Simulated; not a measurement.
# How well the gap of MoSeS (P-3m1) can be computed

The study climbs from cheap functionals to G0W0 on MoSeS (P-3m1) and then asks what each convergence step is worth.

Main program and level: unnamed code; density functionals, hybrids, G0W0, plane waves, PAW.

### Step 1. Set-up

Symmetry: P-3m1, No. 164, trigonal system. The conventional cell has a = 3.253 Å, b = 3.253 Å, c = 13.617 Å, α = 90.00°, β = 90.00°, γ = 120.00°. Nearest to Mo lie 3 S at 2.41 Å and 3 Se at 2.53 Å. Nearest to Se lie 3 Mo at 2.53 Å. Nearest to S lie 3 Mo at 2.41 Å. Farther neighbours and most contacts between anions are not listed.

Coordinates:

```cif
data_structure
_symmetry_space_group_name_H-M 'P 1'
_symmetry_Int_Tables_number 1
_cell_length_a 3.2525
_cell_length_b 3.2525
_cell_length_c 13.6173
_cell_angle_alpha 90.000
_cell_angle_beta 90.000
_cell_angle_gamma 120.000
_cell_volume 124.76
loop_
_atom_site_label
_atom_site_type_symbol
_atom_site_fract_x
_atom_site_fract_y
_atom_site_fract_z
_atom_site_occupancy
Mo1 Mo 0.00000 0.00000 0.25915 1
Mo2 Mo 0.00000 0.00000 0.74085 1
Se3 Se 0.66667 0.33333 0.86489 1
Se4 Se 0.33333 0.66667 0.13511 1
S5 S 0.33333 0.66667 0.37059 1
S6 S 0.66667 0.33333 0.62941 1
```

The cell and positions are those that the Materials Project relaxed with its own functionals (PBE, PBE+U or r2SCAN), kept fixed.

### Step 2. r2SCAN bands

Levels along a band path, at the cheap level, show where the edges lie and whether the meshes to come will hold them.

This step: DFT, r2SCAN, plane waves, PAW; PAW set soft_1.

File input.yaml:

```yaml
crystal:
  lattice:
    - [3.2525112014, 0.0, 0.0]
    - [-1.6262556007, 2.8167573265, 0.0]
    - [0.0, 0.0, 13.61727037]
  atoms:
    - { symbol: Mo, position: [0.0, 0.0, 0.25914775] }
    - { symbol: Mo, position: [0.0, 0.0, 0.74085225] }
    - { symbol: Se, position: [0.66666667, 0.33333333, 0.86488755] }
    - { symbol: Se, position: [0.33333333, 0.66666667, 0.13511245] }
    - { symbol: S, position: [0.33333333, 0.66666667, 0.3705878] }
    - { symbol: S, position: [0.66666667, 0.33333333, 0.6294122] }
kpoints:
  mp_grid: { grid: [12, 12, 2] }
  band_path:
    path:
      - [[0.0, 0.0, 0.0], [0.5, 0.0, 0.0], [0.33333333, 0.33333333, 0.0], [0.0, 0.0, 0.0], [0.0, 0.0, 0.5], [0.5, 0.0, 0.5], [0.33333333, 0.33333333, 0.5], [0.0, 0.0, 0.5]]
      - [[0.5, 0.0, 0.5], [0.5, 0.0, 0.0]]
      - [[0.33333333, 0.33333333, 0.5], [0.33333333, 0.33333333, 0.0]]
    npoints: 10
hamiltonian:
  xc: r2scan
  pseudopotentials: { kind: paw, paw: { folder: soft_1 } }
scf:
  occupations: { method: fermi_dirac, width: 0.02 }
  n_extra_bands: 6
output:
  eigenvalues: true
  forces: true
  stress: true
  write_density: true
  write_potential: true
  elf: true
  volumetric_format: npy
```

On the command line:

```console
$ dft run input.yaml --threads 4 --pin off --max-ram 138240MiB --backend cuda --events-out ev --progress --plain --runs-dir out --devices 1 --max-vram 26GiB
```

Numbers of over 12 decimals in the logs are rounded to 6 here.

Output:

```text
scf.n_extra_bands = 6 over 36 filled bands (N_el = 72.0): the run solves 42 bands
GPUs: using 1 of 1 available (devices: 1).
Engine: dft, x86_64-unknown-linux-gnu
Pseudopotentials: kind: paw
Pseudopotential: Mo, paw, valence charge 14, recommended cutoff 500 eV (meta_gga), soft_1/Mo.paw
Pseudopotential: Se, paw, valence charge 16, recommended cutoff 500 eV (meta_gga), soft_1/Se.paw
Pseudopotential: S, paw, valence charge 6, recommended cutoff 500 eV (meta_gga), soft_1/S.paw
Functional definition: r2SCAN
  parameter k0 = 0.174
  parameter k1 = 0.065
  parameter a1 = 4.9479
  exchange = r2scan_x(k0 = k0, k1 = k1, a1 = a1)
  correlation = r2scan_c
device memory: the entry about to start is reckoned to put 4.5 GiB on a device that reports 35.8 GiB free (of which the cap on the GPU budget leaves the run 26.0 GiB)
GPU FFT provider: cuFFT
GPU libraries: cuBLAS 13.8.2, cuFFT 12.4.0, cuSOLVER 12.3.4
Crystal: 6 atoms, lattice volume = 124.755 Å³
Basis set: ecut = 500 eV, 3151 PW (Γ), exchange–correlation on 96×96×400 points (64 copies of the dense FFT grid, shifted against one another)
Bands: 42, of which v1, the nominal top of the filled ones, is band 36 counted from 1 (35 counted from 0)
Symmetry: 12 space group operations
Space group: P-3m1 (ITA 164), of the structure as read, at distance tolerance 5.0e-5 Å
k-points: 38 of 288
Non-local potential: Mo, projectors of the file, l = 0: 3, l = 1: 2, l = 2: 2, l = 3: 1
Non-local potential: Se, projectors of the file, l = 0: 2, l = 1: 2, l = 2: 3, l = 3: 1
Non-local potential: S, projectors of the file, l = 0: 2, l = 1: 2, l = 2: 1
PAW form: soft (Blöchl's): semilocal exchange-correlation on the pseudo side does not see the compensation charge
PAW frozen core: Mo, regenerated for the run's functional (the file was generated under x = pbe(κ = 0.804, μ = 0.219515), c = pbe(β = 0.066725))
PAW frozen core: Se, regenerated for the run's functional (the file was generated under x = pbe(κ = 0.804, μ = 0.219515), c = pbe(β = 0.066725))
PAW frozen core: S, regenerated for the run's functional (the file was generated under x = pbe(κ = 0.804, μ = 0.219515), c = pbe(β = 0.066725))
PAW one-centre angular grid: Mo, 590 points (default); XC on 160 Gauss nodes
PAW one-centre angular grid: Se, 590 points (default); XC on 160 Gauss nodes
PAW one-centre angular grid: S, 302 points (default); XC on 160 Gauss nodes
Initial density: superposition of atomic densities (chi_scale 0.1, normalization cell, long waves kept (reshape's long-wave potential 0.43 eV rms))
Initial wavefunctions: pseudopotential atomic-orbital guess
GPU buffer pool allocated for 57600 grid points (all kernels)
GPU transforms: local potential and band sums: pruned to the plane-wave sphere, on 24×24×100
Functional: x = r2scan, c = r2scan; τ floored in thin density (d = 2e-4 eV/Å³)
SCF iter   1: F=—  HF=-22709.603596 eV  |F-HF|=—  |Δ(HF+E_count)|=         —  Δρ=5.07e-2  dr2=8.80e0  dr2_τ=1.63e-1  ethr=3.10e-3  ⟨swp⟩=9.0  Hψ=6697  notcnv=0
preconditioner: auto → Resta (q_TF=auto, 2.489 Å⁻¹)  ε∞=6.9  [insulator: Δε(μ)=0.953 eV  Ē_g=8.182 eV  σ=0.020 eV  W_gap=1.00  n_scr=40 (ndim 8)  ℏωp=19.9 eV  f_vac=0.084  D(μ)=0.00/eV (n_scr^D=0)  ε∞_Penn≈6.9]
SCF iter   2: F=—  HF=-22708.463956 eV  |F-HF|=—  |Δ(HF+E_count)|=    1.14e0  Δρ=2.53e-2  dr2=1.43e0  dr2_τ=7.44e-2  ethr=3.10e-3  ⟨swp⟩=3.1  Hψ=2886  notcnv=0  defer=19
SCF iter   3: F=—  HF=-22708.274952 eV  |F-HF|=—  |Δ(HF+E_count)|=   1.89e-1  Δρ=1.15e-2  dr2=2.35e-1  dr2_τ=1.01e-2  ethr=1.99e-3  ⟨swp⟩=2.5  Hψ=2325  notcnv=0  defer=19
SCF iter   4: F=—  HF=-22708.263746 eV  |F-HF|=—  |Δ(HF+E_count)|=   1.12e-2  Δρ=3.25e-3  dr2=3.86e-2  dr2_τ=2.21e-3  ethr=3.26e-4  ⟨swp⟩=3.2  Hψ=2815  notcnv=0  defer=19
SCF iter   5: F=—  HF=-22708.262180 eV  |F-HF|=—  |Δ(HF+E_count)|=   1.57e-3  Δρ=1.86e-3  dr2=8.75e-3  dr2_τ=6.92e-4  ethr=5.35e-5  ⟨swp⟩=3.2  Hψ=2432  notcnv=0  defer=38
SCF iter   6: F=—  HF=-22708.262528 eV  |F-HF|=—  |Δ(HF+E_count)|=   3.48e-4  Δρ=5.68e-4  dr2=1.09e-3  dr2_τ=4.71e-5  ethr=1.22e-5  ⟨swp⟩=2.2  Hψ=2355  notcnv=0  defer=38
SCF iter   7: F=—  HF=-22708.262528 eV  |F-HF|=—  |Δ(HF+E_count)|=   4.48e-7  Δρ=2.56e-4  dr2=1.33e-4  dr2_τ=4.06e-6  ethr=1.52e-6  ⟨swp⟩=2.0  Hψ=2850  notcnv=0  defer=38
SCF iter   8: F=—  HF=-22708.262504 eV  |F-HF|=—  |Δ(HF+E_count)|=   2.48e-5  Δρ=7.91e-5  dr2=1.33e-5  dr2_τ=3.45e-7  ethr=1.85e-7  ⟨swp⟩=2.0  Hψ=2839  notcnv=0  defer=38
SCF iter   9: F=—  HF=-22708.262587 eV  |F-HF|=—  |Δ(HF+E_count)|=   8.34e-5  Δρ=2.11e-5  dr2=7.82e-7  dr2_τ=1.83e-8  ethr=1.84e-8  ⟨swp⟩=2.0  Hψ=2259  notcnv=0  defer=38
SCF iter  10: F=-22708.262588 eV  HF=-22708.262588 eV  |F-HF|=1.75e-8  |Δ(HF+E_count)|=   6.79e-7  Δρ=5.26e-6  dr2=2.75e-8  dr2_τ=7.65e-10  ethr=1.39e-10  ⟨swp⟩=17.6  Hψ=17768  notcnv=0
SCF 1 converged in 10 iterations: F = -22708.262588 eV  dr2 = 2.75e-8
[...]
device memory: the entry about to start is reckoned to put 6.7 GiB on a device that reports 35.7 GiB free (of which the cap on the GPU budget leaves the run 26.0 GiB)
NSCF: frozen V_eff on 93 k-points, pencils in batches of 32, up to order 188
SCF converged after 10 iterations
Free energy (F): -22708.262588 eV
Harris-Foulkes:  -22708.262588 eV  (|F-HF|=1.75e-8)
Internal energy: -22708.262588 eV  (E = F + TS)
E sigma→0 (E₀):  -22708.262588 eV
Fermi energy:    10.442469 eV
--- Per-component energies (eV) ---
  E_band       = -1159.873564
  E_kinetic    = 1275.596232
  E_local      = -11355.297633  (includes V_loc(G=0)·N_el)
  E_nonlocal   = -344.221610
  E_hartree    = 5409.392515
  E_xc         = -672.148774
  E_vxc        = -864.188008  (∫ρ·V_xc dr)
  E_paw        = -11973.498310  (= ΣΔE_a)
  E_vpaw       = -741.374605  (= ΣTr[D̂ρ^β])
  E_aug_tail   = 0.000029  (compensation charges beyond the density's cutoff)
  E_vtau       = 50.829751  (kinetic-family band-sum trace: ∫τ·v_τ [+ j·A + Jᵃ·Aᵃ] dr)
  E_ewald      = -5043.893581
  E_core_change = -4.191456  (= ΣΔE_core)
  E_smearing   = -0.000000  (= −TS)
  E_closure    = -0.000000  (closes the sum)
  Σ components = -22708.262588   (vs F -22708.262588, Δ=0.00e0)
--- Forces (eV/Å), atoms counted from 1 ---
  atom   1  Mo    -0.00000000     0.00000000    -0.04694320
  atom   2  Mo     0.00000000    -0.00000000     0.04694320
  atom   3  Se    -0.00000000     0.00000000    -0.04083203
  atom   4  Se    -0.00000000    -0.00000000     0.04083203
  atom   5  S      0.00000000    -0.00000000     0.02478788
  atom   6  S      0.00000000     0.00000000    -0.02478788
  max |Σ_I F_I| component: 6.94e-18 eV/Å
--- Stress (GPa, compression-positive) ---
       -0.088835       0.000000       0.000000
       -0.000000      -0.088835      -0.000000
        0.000000      -0.000000      -0.119374
  P = ⅓ Tr σ = -0.0990 GPa (-0.990 kbar)
--- Band table (eV; the first three rows and the last of 38) ---
  k-point 0: bands = [... 32 lower, 8.0624, 8.2135, 9.1142, 9.9081, 12.3469, 12.3469, 12.4052, 12.4052, ... 2 higher]
  k-point 1: bands = [... 32 lower, 8.0621, 8.0621, 9.4133, 9.8180, 12.3598, 12.3598, 12.3890, 12.3890, ... 2 higher]
  k-point 2: bands = [... 32 lower, 8.0555, 8.5649, 9.1133, 9.7830, 12.1931, 12.2420, 12.3070, 12.4433, ... 2 higher]
  k-point 37: bands = [... 32 lower, 7.1824, 7.1824, 9.3844, 9.3844, 11.0131, 11.0275, 12.3675, 12.3675, ... 2 higher]
```

Wall time 7.7 s (1 × NVIDIA H100 80GB HBM3 (shared by 3 runs) with 4 threads of AMD EPYC 7R13 (Zen 3), shared host); peak memory 1.2 GiB; 10 s of CPU time.

This step gave:

| Property | Result |
| --- | --- |
| pressure | -0.09901 GPa |
| filled bands | 36 |
| gap | 1.104 eV |
| valence top at | Γ |
| conduction bottom at | K |
| least direct gap | 1.629 eV |

The gap is indirect, with the least direct gap 0.53 eV higher.

Electronic bands along the path, in eV, zero at the top of the highest nominally filled band:

```csv
point,band 33,band 34,band 35,band 36,band 37,band 38,band 39,band 40
Γ,-1.85,-1.69,-0.79,0.00,2.44,2.44,2.50,2.50
halfway,-2.11,-1.63,-1.25,-1.03,1.35,1.92,1.98,2.00
M,-1.45,-1.38,-1.25,-1.03,1.67,1.69,2.11,2.12
halfway,-2.68,-2.28,-0.85,-0.73,1.50,1.58,2.31,2.57
K,-2.73,-2.73,-0.53,-0.53,1.10,1.12,2.56,2.56
halfway,-1.91,-1.56,-1.18,-1.08,1.17,1.63,1.89,2.09
Γ,-1.85,-1.69,-0.79,0.00,2.44,2.44,2.50,2.50
halfway,-1.85,-1.85,-0.64,-0.04,2.44,2.44,2.49,2.49
A,-1.85,-1.85,-0.49,-0.09,2.45,2.45,2.48,2.48
halfway,-2.11,-1.84,-1.21,-1.03,1.49,1.75,1.95,1.96
L,-1.42,-1.41,-1.17,-1.07,1.68,1.68,2.08,2.15
halfway,-2.52,-2.45,-0.80,-0.77,1.52,1.56,2.37,2.48
H,-2.73,-2.73,-0.52,-0.52,1.10,1.12,2.46,2.46
halfway,-1.83,-1.64,-1.18,-1.10,1.32,1.50,1.88,1.99
A,-1.85,-1.85,-0.49,-0.09,2.45,2.45,2.48,2.48
jump to L,-1.42,-1.41,-1.17,-1.07,1.68,1.68,2.08,2.15
halfway,-1.44,-1.39,-1.21,-1.04,1.67,1.68,2.09,2.14
M,-1.45,-1.38,-1.25,-1.03,1.67,1.69,2.11,2.12
jump to H,-2.73,-2.73,-0.52,-0.52,1.10,1.12,2.46,2.46
halfway,-2.73,-2.73,-0.53,-0.53,1.10,1.12,2.50,2.50
K,-2.73,-2.73,-0.53,-0.53,1.10,1.12,2.56,2.56
```

ELF in the ac plane at fractional y = 0.333, with atoms of Se and S within 0.2 Å of it. It is the smooth field of the valence electrons, not physical close to the nuclei.

Ten even steps from '_' (0.01) to '@' (0.93), each cell a mean:
```
..__________..--++**########**==--
++::____..--**%%@@@@@@@@@@@@@@%%##
##==....::++##%%%%**++====++##%%%%
##++::..--++##%%##++--..::--**##%%
==::......--++**####********####**
::::::::::::..::::------------::::
::::----::::..::--------------::::
==::......::++##%%%%##****##%%##**
##==::..::++%%%%%%++..____::**%%%%
##--..__..++##@@@@%%******##%%@@%%
==..______::++##@@@@@@@@@@@@@@%%##
______________..::--==++++==--::..
..::::--::....____________________
++########**++--..____________..--
##%%%%%%%%##**++::..________..--++
####%%%%%%##**==--..________..--++
------==----::::::::........::::::
::::::--::::....::--======----::::
::::------::::::::::::::::::::::::
++**####****++==--....____..::--==
####%%%%%%##**++--..________::==**
####%%%%####**==::..________..--++
==++******++==::..____________..::
____......________________________
```
Columns run along a (3.3 Å), rows up along c (13.6 Å). Atoms in or near the plane, at fractional coordinates: Se at (0.67, 0.86), S at (0.67, 0.63).

Electrostatic potential energy in the ac plane at fractional y = 0.333, with atoms of Se and S within 0.2 Å of it. With pseudopotentials it is smooth inside the atoms' cores, unlike the true potential.

Ten even steps from '_' (-20 eV) to '@' (15 eV), each cell a mean:
```
@@@@@@@@@@@@@@@@@@@@@@@@@@@@@@@@@@
@@@@@@@@@@@@%%%%##**++++++++**##%%
##%%@@@@@@%%##==--++##%%%%##==--++
##%%%%%%%%%%**==--++%%@@%%##==--==
################++==========++**##
**++======++**##%%%%%%%%%%%%%%####
**====--==++**##%%%%%%%%%%%%%%####
################++--::....::==**##
##%%@@@@%%%%##==______________..++
%%@@@@@@@@@@%%**::..________..==##
@@@@@@@@@@@@@@@@%%%%##**####%%%%@@
@@@@@@@@@@@@@@@@@@@@@@@@@@@@@@@@@@
@@@@@@@@@@@@@@@@@@@@@@@@@@@@@@@@@@
@@@@@@%%@@@@@@@@@@@@@@@@@@@@@@@@@@
%%####**####%%%%@@@@@@@@@@@@@@@@%%
####******##%%%%@@@@@@@@@@@@@@%%%%
##****++****##%%%%@@@@@@@@@@%%%%##
++==------++**##%%%%@@@@@@%%%%####
****++++++**####%%%%@@@@@@@@%%%%##
####******####%%%%@@@@@@@@@@@@%%%%
##**++++++**##%%%%@@@@@@@@@@@@%%%%
%%####**####%%%%@@@@@@@@@@@@@@@@%%
@@@@@@@@@@@@@@@@@@@@@@@@@@@@@@@@@@
@@@@@@@@@@@@@@@@@@@@@@@@@@@@@@@@@@
```
Columns run along a (3.3 Å; values clipped at the 3rd and 97th percentile), rows up along c (13.6 Å). Atoms in or near the plane, at fractional coordinates: Se at (0.67, 0.86), S at (0.67, 0.63).

### Step 3. r2SCAN+SOC

Spin-orbit coupling can split or shift the edges; a non-collinear run measures by how much.

This step: DFT, r2SCAN with spin-orbit coupling, plane waves, PAW; PAW set soft_1.

File input.yaml:

```yaml
crystal:
  lattice:
    - [3.2525112014, 0.0, 0.0]
    - [-1.6262556007, 2.8167573265, 0.0]
    - [0.0, 0.0, 13.61727037]
  atoms:
    - { symbol: Mo, position: [0.0, 0.0, 0.25914775] }
    - { symbol: Mo, position: [0.0, 0.0, 0.74085225] }
    - { symbol: Se, position: [0.66666667, 0.33333333, 0.86488755] }
    - { symbol: Se, position: [0.33333333, 0.66666667, 0.13511245] }
    - { symbol: S, position: [0.33333333, 0.66666667, 0.3705878] }
    - { symbol: S, position: [0.66666667, 0.33333333, 0.6294122] }
kpoints:
  mp_grid: { grid: [12, 12, 2] }
  band_path:
    path:
      - [0.0, 0.0, 0.0]
      - [0.5, 0.0, 0.0]
      - [0.33333333, 0.33333333, 0.0]
      - [0.0, 0.0, 0.5]
      - [0.5, 0.0, 0.5]
      - [0.33333333, 0.33333333, 0.5]
    npoints: 1
hamiltonian:
  xc: r2scan
  pseudopotentials: { kind: paw_fr, paw: { folder: soft_1 } }
scf:
  occupations: { method: fermi_dirac, width: 0.02 }
  n_extra_bands: 12
magnetization:
  noncollinear: true
  spin_orbit: true
output:
  eigenvalues: true
  forces: true
  stress: true
```

Output:

```text
[...]
GPUs: using 1 of 1 available (devices: 1).
[...]
non-collinear run that drives no moment, with spin-orbit: no starting moment large enough to seed its density (crystal.atoms[].spin), no starting occupations that ask for one, no magnetisation constraint and no magnetic field, so the semilocal B_xc is pinned to zero
[...]
k-point 1: bands = [... 68 lower, 9.4236, 9.4236, 9.8225, 9.8225, 12.3029, 12.3029, 12.3143, 12.3143, ... 8 higher]
  k-point 2: bands = [... 68 lower, 9.1204, 9.1204, 9.7885, 9.7885, 12.1651, 12.1651, 12.2277, 12.2277, ... 8 higher]
  k-point 37: bands = [... 68 lower, 9.3017, 9.3017, 9.4736, 9.4736, 11.0104, 11.0104, 11.0302, 11.0302, ... 8 higher]
[key lines of the parts left out:]
SCF converged after 11 iterations
Magnetization: |M| = 0.0000 μB,  M = (+0.0000, +0.0000, +0.0000) μB
Free energy (F): -22689.627648 eV
Fermi energy:    10.445151 eV
P = ⅓ Tr σ = -0.0824 GPa (-0.824 kbar)
```

Run time: 13 s. Hardware: 1 × NVIDIA H100 80GB HBM3 (shared by 3 runs) with 4 threads; peak memory 1.3 GiB.

This step gave:

```
pressure             : -0.08245 GPa
gap                  : 1.094 eV
valence top at       : Γ
conduction bottom at : K
least direct gap     : 1.537 eV
```

The gap stands −0.01 eV against r2SCAN.

### Step 4. HSE06

The screened hybrid is the usual rung above semilocal functionals: a quarter of exact exchange, cut off beyond a few ångström.

This step: DFT, HSE06, plane waves, PAW; PAW set soft_1.

Changes to input.yaml since step 3:

```diff
@@ -13,3 +13,3 @@
 kpoints:
-  mp_grid: { grid: [12, 12, 2] }
+  mp_grid: { grid: [6, 6, 2] }
   band_path:
@@ -24,13 +24,8 @@
 hamiltonian:
-  xc: r2scan
-  pseudopotentials: { kind: paw_fr, paw: { folder: soft_1 } }
+  xc: hse06
+  pseudopotentials: { kind: paw, paw: { folder: soft_1 } }
 scf:
-  occupations: { method: fermi_dirac, width: 0.02 }
-  n_extra_bands: 12
-magnetization:
-  noncollinear: true
-  spin_orbit: true
+  occupations: { method: fixed }
+  n_extra_bands: 6
 output:
   eigenvalues: true
-  forces: true
-  stress: true
```

Output:

```text
[...]
GPUs: using 1 of 1 available (devices: 1).
[...]
davidson cushion auto → on  (no smearing: the cushion is to keep the highest requested band from converging to the state above it; pin scf.eigensolver.cushion to override)
[...]
GPU FFT provider: cuFFT
GPU libraries: cuBLAS 13.8.2, cuFFT 12.4.0, cuSOLVER 12.3.4
Crystal: 6 atoms, lattice volume = 124.755 Å³
Basis set: ecut = 420 eV, 2481 PW (Γ)
[...]
Fermi energy:    9.654080 eV
[...]
--- Band table (eV; the first three rows and the last of 14) ---
  k-point 0: bands = [... 32 lower, 7.7781, 7.8517, 8.8203, 9.6541, 12.6736, 12.6736, 12.7377, 12.7377, ... 2 higher]
  k-point 1: bands = [... 32 lower, 7.7775, 7.7775, 9.1443, 9.5517, 12.6875, 12.6875, 12.7200, 12.7200, ... 2 higher]
  k-point 2: bands = [... 32 lower, 7.5806, 8.2570, 8.6808, 9.0900, 11.7991, 12.2635, 12.3529, 12.4643, ... 2 higher]
  k-point 13: bands = [... 32 lower, 6.7372, 6.7372, 9.1859, 9.1859, 11.1626, 11.1769, 12.6826, 12.6826, ... 2 higher]
[key lines of the parts left out:]
Free energy (F): -22666.985841 eV
```

Run time: 24 s. Hardware: 1 × NVIDIA H100 80GB HBM3 (shared by 3 runs) with 4 threads; peak memory 1.4 GiB.

This step gave:

| Quantity | Value |
| --- | --- |
| gap | 1.507 eV |
| valence top at | Γ |
| conduction bottom at | K |
| least direct gap | 1.977 eV |

The gap stands +0.40 eV against r2SCAN.

(Part 1 of 3 ends here.)

[Paths, hosts, dates, memory and timing lines, banners, echoed tables and standing remarks are left out of the program output.]

[Logs are printed without paths, hosts, clocks, repeated set-up lines and the standing remarks that a program may print on its own settings, such as how far it seeks lower states.]

[Runs of the session that timed out or met a known fault of the program may be left out.]

[Cells called generated may have been cut or substituted from an entry of the Crystallography Open Database or the Materials Project.]

[Hosts, paths, dates, database ids (printed as entryN), source tags and the programs' standing remarks are cut or masked in the printed files.]
